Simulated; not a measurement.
# NMR shift of metallic HfSi2 from a Zeeman field

Wanted: spin susceptibility and spin part of the Knight shift of HfSi2, from the response to a Zeeman field.

Main program and level: unnamed code; DFT, PBE, plane-wave PAW, default files (PAW set soft_2), collinear spin, scalar-relativistic.

## Step 1: Starting point

It takes space group Cmcm (No. 63, orthorhombic). The conventional cell has a = 3.672 Å, b = 14.570 Å, c = 3.641 Å, α = 90.00°, β = 90.00°, γ = 90.00°. Hf has 10 Si at 2.67 to 3.02 Å nearest. Nearest to Si lie 4 Si at 2.59 Å and 4 Hf at 2.78 to 2.79 Å. Nearest to Si lie 2 Si at 2.50 Å and 6 Hf at 2.67 to 3.02 Å. Farther neighbours are not listed.

The cell is an entry of the Crystallography Open Database; it need not be the form that is stable at ambient conditions.

## Step 2: Applying a field to the spins

A field acting on the spins alone polarises the electrons at the Fermi level, and through exchange the cores. The spin density that this leaves at a nucleus gives the contact field (2μ₀/3) μB ρ_s, and its ratio to B is the isotropic contact shift K; the spin-dipolar anisotropy is not included. The field, 400 T, is far above laboratory fields so that the moment stands clear of numerical noise; it splits the spins by 46 meV, against a smearing of 70 meV. The net moment comes from states near the Fermi level, so the mesh must be dense.

Contents of input.yaml:

```yaml
crystal:
  lattice:
    - [1.836, -7.285, 0.0]
    - [1.836, 7.285, 0.0]
    - [0.0, 0.0, 3.641]
  atoms:
    - { symbol: Hf, position: [0.106, 0.894, 0.25] }
    - { symbol: Hf, position: [0.894, 0.106, 0.75] }
    - { symbol: Si, position: [0.75, 0.25, 0.25] }
    - { symbol: Si, position: [0.25, 0.75, 0.75] }
    - { symbol: Si, position: [0.441, 0.559, 0.25] }
    - { symbol: Si, position: [0.559, 0.441, 0.75] }
kpoints:
  mp_grid: { grid: [10, 10, 10] }
scf:
  lower_state_search: "off"
  occupations: { method: fermi_dirac, width: 0.07 }
  convergence: { dr2_threshold: 1.0e-10 }
hamiltonian:
  xc: pbe
output:
  efg: { contact_densities: true, quadrupole_moments_barn: { Hf: 3.365 } }
  forces: false
  dos: { de: 0.02 }
  write_density: true
  write_potential: true
  elf: true
  volumetric_format: npy
magnetization:
  spin_polarized: true
  magnetic_field: 400
```

Launch:

```sh
$ dft run input.yaml --threads 4 --pin off --max-ram 8192MiB --backend cpu --events-out ev --progress --plain --runs-dir out
```

Numbers of over 12 decimals in the logs are rounded to 6 here.

What it wrote:

```text
[a pick of lines, long numbers rounded; other set-up, energy and force rows are left out]
Functional definition: PBE
Basis set: ecut = 420 eV, 1915 PW (Γ), FFT grids on a1+a2, a2, a3
Symmetry: 8 space group operations
k-points: 186 of 1000
SCF iter   1: F=—  HF=-33989.715902 eV  |F-HF|=—  |Δ(HF+E_count)|=         —  Δρ=1.78e-2 (↑1.78e-2 ↓1.77e-2)  dr2=2.17e0  dr2_m=2.50e-5  M=0.028 μB ∫|m|=0.028 μB  β_m=1.00  ethr=3.10e-3  ⟨swp⟩=6.7  Hψ=60576  notcnv=0  defer=17
preconditioner: auto → Kerker (q_TF=auto, 2.570 Å⁻¹)  [metal: Δε(μ)=0.007 eV  Ē_g=11.071 eV  σ=0.070 eV  W_gap=0.02  n_scr=30 (ndim 8)  ℏωp=27.1 eV  f_vac=0.000  D(μ)=1.22/eV (n_scr^D=2)]
SCF iter   2: F=—  HF=-33989.554807 eV  |F-HF|=—  |Δ(HF+E_count)|=   1.61e-1  Δρ=1.37e-2 (↑1.37e-2 ↓1.36e-2)  dr2=1.35e0  dr2_m=8.84e-7  M=0.032 μB ∫|m|=0.032 μB  β_m=1.00  ethr=3.10e-3  ⟨swp⟩=1.0  Hψ=18600  notcnv=0  defer=21
SCF iter   3: F=—  HF=-33986.645890 eV  |F-HF|=—  |Δ(HF+E_count)|=    2.91e0  Δρ=1.79e-2 (↑1.74e-2 ↓1.79e-2)  dr2=7.60e-2  dr2_m=2.64e-1  M=3.088 μB ∫|m|=3.088 μB  ethr=1.98e-3  ⟨swp⟩=2.7  Hψ=22729  notcnv=0  defer=56
SCF iter   4: F=—  HF=-33988.991826 eV  |F-HF|=—  |Δ(HF+E_count)|=         —  Δρ=1.58e-2 (↑1.58e-2 ↓1.54e-2)  dr2=3.59e-2  dr2_m=2.07e-1  M=0.368 μB ∫|m|=0.393 μB  β_m=0.30  ethr=1.12e-4  ⟨swp⟩=2.7  Hψ=32964  notcnv=0  defer=532
SCF iter   5: F=—  HF=-33989.130203 eV  |F-HF|=—  |Δ(HF+E_count)|=   1.38e-1  Δρ=1.15e-2 (↑1.15e-2 ↓1.13e-2)  dr2=2.16e-2  dr2_m=1.11e-1  M=0.278 μB ∫|m|=0.301 μB  β_m=0.30  ethr=5.27e-5  ⟨swp⟩=1.4  Hψ=16913  notcnv=0  defer=532
SCF iter   6: F=—  HF=-33989.202543 eV  |F-HF|=—  |Δ(HF+E_count)|=   7.23e-2  Δρ=8.24e-3 (↑8.13e-3 ↓8.24e-3)  dr2=4.74e-3  dr2_m=5.96e-2  M=0.214 μB ∫|m|=0.233 μB  β_m=0.30  ethr=3.18e-5  ⟨swp⟩=2.2  Hψ=21200  notcnv=0  defer=532
SCF iter   7: F=—  HF=-33989.245550 eV  |F-HF|=—  |Δ(HF+E_count)|=   4.30e-2  Δρ=6.05e-3 (↑5.93e-3 ↓6.05e-3)  dr2=1.37e-3  dr2_m=3.20e-2  M=0.168 μB ∫|m|=0.185 μB  β_m=0.30  ethr=6.97e-6  ⟨swp⟩=2.0  Hψ=22693  notcnv=0  defer=532
SCF iter   8: F=—  HF=-33989.268952 eV  |F-HF|=—  |Δ(HF+E_count)|=   2.34e-2  Δρ=4.40e-3 (↑4.38e-3 ↓4.40e-3)  dr2=3.14e-5  dr2_m=1.72e-2  M=0.135 μB ∫|m|=0.148 μB  β_m=0.30  ethr=2.01e-6  ⟨swp⟩=2.4  Hψ=27667  notcnv=0  defer=532
SCF iter   9: F=—  HF=-33989.297853 eV  |F-HF|=—  |Δ(HF+E_count)|=         —  Δρ=2.04e-4 (↑2.04e-4 ↓1.79e-4)  dr2=1.31e-5  dr2_m=2.91e-5  M=0.031 μB ∫|m|=0.031 μB  β_m=0.30  ethr=4.62e-8  ⟨swp⟩=8.2  Hψ=61292  notcnv=0  defer=32
SCF iter  10: F=—  HF=-33989.297872 eV  |F-HF|=—  |Δ(HF+E_count)|=   1.96e-5  Δρ=1.51e-4 (↑1.51e-4 ↓1.32e-4)  dr2=7.47e-6  dr2_m=1.59e-5  M=0.032 μB ∫|m|=0.032 μB  β_m=0.65  ethr=1.93e-8  ⟨swp⟩=2.0  Hψ=20512  notcnv=0  defer=32
SCF iter  11: F=—  HF=-33989.297899 eV  |F-HF|=—  |Δ(HF+E_count)|=   2.70e-5  Δρ=2.12e-5 (↑2.12e-5 ↓1.37e-5)  dr2=1.05e-6  dr2_m=1.60e-7  M=0.035 μB ∫|m|=0.035 μB  β_m=0.65  ethr=1.10e-8  ⟨swp⟩=2.0  Hψ=27926  notcnv=0  defer=32
SCF iter  12: F=—  HF=-33989.297899 eV  |F-HF|=—  |Δ(HF+E_count)|=   2.25e-7  Δρ=1.49e-5 (↑1.49e-5 ↓1.07e-5)  dr2=6.05e-7  dr2_m=2.29e-8  M=0.035 μB ∫|m|=0.035 μB  β_m=0.69  ethr=1.54e-9  ⟨swp⟩=2.0  Hψ=27893  notcnv=0  defer=32
SCF iter  13: F=—  HF=-33989.297899 eV  |F-HF|=—  |Δ(HF+E_count)|=   1.04e-7  Δρ=4.64e-6 (↑4.64e-6 ↓3.41e-6)  dr2=1.14e-7  dr2_m=3.06e-9  M=0.035 μB ∫|m|=0.035 μB  β_m=0.84  ethr=8.90e-10  ⟨swp⟩=2.3  Hψ=27819  notcnv=0  defer=32
SCF iter  14: F=—  HF=-33989.297899 eV  |F-HF|=—  |Δ(HF+E_count)|=   1.19e-8  Δρ=1.17e-6 (↑1.17e-6 ↓1.01e-6)  dr2=1.28e-8  dr2_m=1.36e-10  M=0.035 μB ∫|m|=0.035 μB  β_m=0.92  ethr=1.67e-10  ⟨swp⟩=2.0  Hψ=27880  notcnv=0  defer=32
SCF iter  15: F=—  HF=-33989.297899 eV  |F-HF|=—  |Δ(HF+E_count)|=   1.10e-9  Δρ=2.41e-7 (↑2.39e-7 ↓2.41e-7)  dr2=3.81e-10  dr2_m=9.61e-12  M=0.035 μB ∫|m|=0.035 μB  β_m=0.96  ethr=1.89e-11  ⟨swp⟩=2.2  Hψ=24795  notcnv=0  defer=32
SCF iter  16: F=-33989.297899 eV  HF=-33989.297899 eV  |F-HF|=0.00e0  |Δ(HF+E_count)|=  6.55e-11  Δρ=6.50e-8 (↑6.50e-8 ↓5.51e-8)  dr2=1.28e-11  dr2_m=1.70e-12  M=0.035 μB ∫|m|=0.035 μB  β_m=0.98  ethr=1.00e-12  ⟨swp⟩=5.7  Hψ=45839  notcnv=0
SCF iter  17: F=-33989.297899 eV  HF=-33989.297899 eV  |F-HF|=7.28e-12  |Δ(HF+E_count)|=  7.28e-12  Δρ=1.16e-8 (↑1.16e-8 ↓1.15e-8)  dr2=3.61e-13  dr2_m=5.89e-14  M=0.035 μB ∫|m|=0.035 μB  ethr=1.00e-12  ⟨swp⟩=1.0  Hψ=32359  notcnv=0
SCF converged after 17 iterations
Magnetization: 0.0352 μB (34.0176 up, 33.9824 down)
Absolute magnetization: 0.0353 μB (∫|ρ↑−ρ↓|, with the PAW one-centre terms)
Per-site moments (μB) at R_I (Å): [(0.00511128, 1.103316), (0.00511128, 1.103316), (0.00302503, 1.066543), (0.00302503, 1.066543), (0.00179357, 1.032905), (0.00179357, 1.032905)]
Free energy (F): -33989.297899 eV
Fermi energy:    15.628352 eV
--- PAW observables at the nuclei: V_zz in 10²¹ V/m², potentials from the cell's mean, atoms counted from 1 ---
  atom   1  Hf V_zz =    -2.354608   η = 0.1616   by run symmetry: allowed   C_q = -191.5834 MHz
            electrostatic potential = -14179.895480 V   contact ρ = 7528542.715348 e/Å³   contact ρ_s (e/Å³): all electrons +0.038850, valence +0.039885
  atom   2  Hf V_zz =    -2.354608   η = 0.1616   by run symmetry: allowed   C_q = -191.5834 MHz
            electrostatic potential = -14179.895480 V   contact ρ = 7528542.715348 e/Å³   contact ρ_s (e/Å³): all electrons +0.038850, valence +0.039885
  atom   3  Si V_zz =    -3.780900   η = 0.0424   by run symmetry: allowed
            electrostatic potential = -1366.897103 V   contact ρ = 12811.498903 e/Å³   contact ρ_s (e/Å³): all electrons +0.030177, valence +0.030181
  atom   4  Si V_zz =    -3.780900   η = 0.0424   by run symmetry: allowed
            electrostatic potential = -1366.897103 V   contact ρ = 12811.498903 e/Å³   contact ρ_s (e/Å³): all electrons +0.030177, valence +0.030181
  atom   5  Si V_zz =    +5.128352   η = 0.3608   by run symmetry: allowed
            electrostatic potential = -1367.240535 V   contact ρ = 12812.809057 e/Å³   contact ρ_s (e/Å³): all electrons +0.003716, valence +0.003874
  atom   6  Si V_zz =    +5.128352   η = 0.3608   by run symmetry: allowed
            electrostatic potential = -1367.240535 V   contact ρ = 12812.809057 e/Å³   contact ρ_s (e/Å³): all electrons +0.003716, valence +0.003874
--- Band table (eV; the first three rows and the last of 372) ---
  k-point 0 ↑: bands = ["-46.3468", "-46.3428", "-15.1677", "-15.0793", "-15.0647", "-15.0534", "-15.0401", "-15.0127", "2.8771", "3.6369", "3.6428", "3.6465", "3.6500", "3.6506", "3.6523", "3.6546", "3.6580", "3.6588", "3.6617", "3.6628", "3.6641", "3.6695", "3.6747", "5.0141", "6.8344", "11.8279", "12.4033", "12.5686", "12.5852", "12.9664", "13.0365", "13.3636", "13.3795", "15.7838", "16.7050", "16.9429", "17.2615", "17.3988", "17.5396", "17.8264", "18.0641", "18.1807"]
  k-point 1 ↑: bands = ["-46.3464", "-46.3426", "-15.1643", "-15.0777", "-15.0639", "-15.0638", "-15.0433", "-15.0256", "3.0013", "3.6381", "3.6427", "3.6468", "3.6503", "3.6506", "3.6525", "3.6533", "3.6593", "3.6597", "3.6615", "3.6631", "3.6641", "3.6691", "3.6734", "5.1041", "6.9735", "11.0493", "11.8121", "12.4855", "12.6537", "13.0535", "13.1611", "13.3623", "13.8590", "16.1975", "16.2253", "16.6812", "16.7655", "17.2645", "17.5378", "18.2266", "18.5593", "18.8266"]
  k-point 2 ↑: bands = ["-46.3453", "-46.3421", "-15.1559", "-15.0948", "-15.0735", "-15.0616", "-15.0579", "-15.0484", "3.3609", "3.6416", "3.6444", "3.6464", "3.6505", "3.6507", "3.6525", "3.6530", "3.6585", "3.6627", "3.6628", "3.6642", "3.6660", "3.6681", "3.6745", "5.3730", "7.3687", "9.7272", "10.5815", "12.5995", "12.8362", "13.0445", "13.2947", "13.3686", "14.5048", "15.3610", "15.9699", "16.3382", "16.9079", "16.9998", "18.3781", "18.4471", "18.9231", "19.5390"]
  k-point 185 ↓: bands = ["-46.2927", "-46.2927", "-15.1277", "-15.1277", "-15.0271", "-15.0271", "-15.0094", "-15.0094", "3.6822", "3.6822", "3.6912", "3.6912", "3.6989", "3.6989", "3.7006", "3.7006", "3.7107", "3.7107", "3.7140", "3.7140", "3.7194", "3.7194", "6.1413", "6.1413", "6.6515", "6.6515", "11.4337", "11.4337", "12.3354", "12.3354", "13.3229", "13.3229", "14.7326", "14.7326", "15.6818", "15.6818", "18.2360", "18.2360", "18.8861", "18.8861", "18.9703", "18.9703"]
```

Wall time 36 s (4 threads of Arm Neoverse V2, shared host); peak memory 1.2 GiB.

The moment is 0.0352 μB a cell, a spin susceptibility of 8.19 × 10⁻⁶ emu per mole of atoms. With 7.769 T for 1 e/Å³:

| site | nucleus | contact shift (ppm) | from valence states | rest (mostly cores) |
| --- | --- | --- | --- | --- |
| Hf | 177Hf | 755 | 775 | -20 |
| Si(1) | 29Si | 586 | 586 | -0.1 |
| Si(2) | 29Si | 72 | 75 | -3.1 |

The split depends on the files: semicore shells that they treat as valence count in the first part.

## Step 3: Is the response linear?

The shift is a ratio that holds only while the moment grows in step with the field, so the field is doubled.

Changes to input.yaml since step 2:

```diff
@@ -23,9 +23,4 @@
   forces: false
-  dos: { de: 0.02 }
-  write_density: true
-  write_potential: true
-  elf: true
-  volumetric_format: npy
 magnetization:
   spin_polarized: true
-  magnetic_field: 400
+  magnetic_field: 800
```

What it wrote:

```text
[a pick of lines, long numbers rounded; other set-up, energy and force rows are left out]
[...]
Basis set: ecut = 420 eV, 1915 PW (Γ), FFT grids on a1+a2, a2, a3
Symmetry: 8 space group operations
k-points: 186 of 1000
[...]
SCF converged after 18 iterations
Magnetization: 0.0704 μB (34.0352 up, 33.9648 down)
Absolute magnetization: 0.0705 μB (∫|ρ↑−ρ↓|, with the PAW one-centre terms)
Per-site moments (μB) at R_I (Å): [(0.010201, 1.103316), (0.010201, 1.103316), (0.00605043, 1.066543), (0.00605043, 1.066543), (0.0035953, 1.032905), (0.0035953, 1.032905)]
Free energy (F): -33989.299121 eV
Fermi energy:    15.626353 eV
[...]
atom   1  Hf V_zz =    -2.346583   η = 0.1633   by run symmetry: allowed   C_q = -190.9305 MHz
[...]
atom   2  Hf V_zz =    -2.346583   η = 0.1633   by run symmetry: allowed   C_q = -190.9305 MHz
[...]
atom   3  Si V_zz =    -3.779762   η = 0.0419   by run symmetry: allowed
[...]
atom   4  Si V_zz =    -3.779762   η = 0.0419   by run symmetry: allowed
[...]
atom   5  Si V_zz =    +5.126147   η = 0.3614   by run symmetry: allowed
[...]
atom   6  Si V_zz =    +5.126147   η = 0.3614   by run symmetry: allowed
[...]
```

It took 35 s on 4 threads; peak memory 1.2 GiB.

The moment goes from 0.0352 to 0.0704 μB, a factor of 2.00, and the shift of Hf from 755 to 758 ppm. The response is linear on all sites, to 3 % of the larger of shift and valence part or 3 ppm; the largest move is +4 ppm, on Hf.

## Step 4: Other settings

Each row names what differs in the settings from the first run, the PAW files staying the same unless named (PBE, default files (PAW set soft_2), mesh 10×10×10, fermi dirac smearing of 0.07 eV, cutoff 420 eV, 400 T). Shifts in ppm; times on 4 threads of Arm Neoverse V2, shared host.

| run | time | χ_s (10⁻⁶ emu/mol) | Hf | Si(1) | Si(2) |
| --- | --- | --- | --- | --- | --- |
| first run | 36 s | 8.19 | 755 | 586 | 72 |
| mesh 5×5×5 | 6.5 s | 12.3 | 1320 | 896 | -5.0 |
| mesh 7×7×7 | 12 s | 7.78 | 602 | 583 | 66 |
| mesh 12×12×12 | 53 s | 8.33 | 1040 | 631 | 77 |

## Step 5: Outcome

| Quantity | Value |
| --- | --- |
| 177Hf contact shift | 755 ppm |
| 29Si contact shift, Si(1) | 586 ppm |
| 29Si contact shift, Si(2) | 72 ppm |
| spin susceptibility | 8.19 × 10⁻⁶ emu per mole of atoms |

What this shows: The spin part of the Knight shift is 755 ppm on Hf, 586 ppm on Si(1) and 72 ppm on Si(2) in the first run. For its size, with shifts under 60 ppm counted as 60, Si(2) moves most with the settings. The finer mesh 12×12×12 changes the shift of Si(2) by +4 ppm; at least one site moves by over 5 %, so the first run is not converged in the mesh. Over the rows of this table on the first cell the shift spans 602 to 1320 ppm on Hf, 583 to 896 ppm on Si(1) and -5.0 to 77 ppm on Si(2). On Si(2) the runs differ even in sign. 1 further run of this session (failed, refused or on trial settings) is not shown. The orbital shift is left out; on d- and f-block metals such as Hf it can be large. Spin-orbit coupling is missing.

[Logs are printed without paths, hosts, clocks, repeated set-up lines and the standing remarks that a program may print on its own settings, such as how far it seeks lower states.]

[Hosts, paths, dates, database ids (printed as entryN), source tags and the programs' standing remarks are cut or masked in the printed files.]
